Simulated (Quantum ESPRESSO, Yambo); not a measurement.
Two runs on Mg2Ge (Fm-3m).

The database entry behind the starting cell differs from later determinations by our own check (0.1 to 0.3 % short, probably kX units), so it need not match the best structure at ambient conditions.

```
Mg Ge
1.0
     0.00000    3.18900    3.18900
     3.18900    0.00000    3.18900
     3.18900    3.18900    0.00000
Mg Ge
2 1
Direct
  0.25000 0.25000 0.25000
  0.75000 0.75000 0.75000
  0.00000 0.00000 0.00000
```

The cell and positions come from the Crystallography Open Database and are kept as given unless a step says otherwise.

The first (Yambo, G0W0 on PBE, norm-conserving files, 4×4×4 mesh, 131 bands, screening to 156.5 eV, Godby-Needs plasmon pole) moved the gap on the mesh from 0.13 eV to 0.45 eV.

**Question.** What gap does the second give (Yambo, one-shot Hartree-Fock on PBE, norm-conserving files, 4×4×4 mesh, 131 bands, static)?

4.54 eV, that is +4.09 eV from the first. Without screening, exchange opens the gap far too much.

The 4×4×4 mesh is coarse for this cell, which bears on the long-range parts of exchange and screening.

The many-body steps are scalar-relativistic: spin-orbit coupling is not in them.

Measured cost of this study's runs, whether or not they are used above (Mg2Ge, 3 atoms, cutoff 116 Ry), all on 4 MPI ranks of Arm Neoverse V2, shared host:

| program | run | level | k-mesh | bands | wall time |
| --- | --- | --- | --- | --- | --- |
| Quantum ESPRESSO's pw.x | SCF | PBE | 6×6×6 | – | 13 s |
| Quantum ESPRESSO's pw.x | states at fixed density | PBE | 4×4×4 | 291 | 49 s |

Each time is that of one step. Some steps read the files of earlier runs, which need not all be listed here.

[Paths, hosts, dates, memory and timing lines, banners, echoed tables and standing remarks are left out of the program output.]

[Logs are printed without paths, hosts, clocks, repeated set-up lines and the standing remarks that a program may print on its own settings, such as how far it seeks lower states.]

[Runs of the session that timed out or met a known fault of the program may be left out.]

[Hosts, paths, dates, database ids (printed as entryN), source tags and the programs' standing remarks are cut or masked in the printed files.]

[This study's Quantum ESPRESSO runs used version 7.5.]
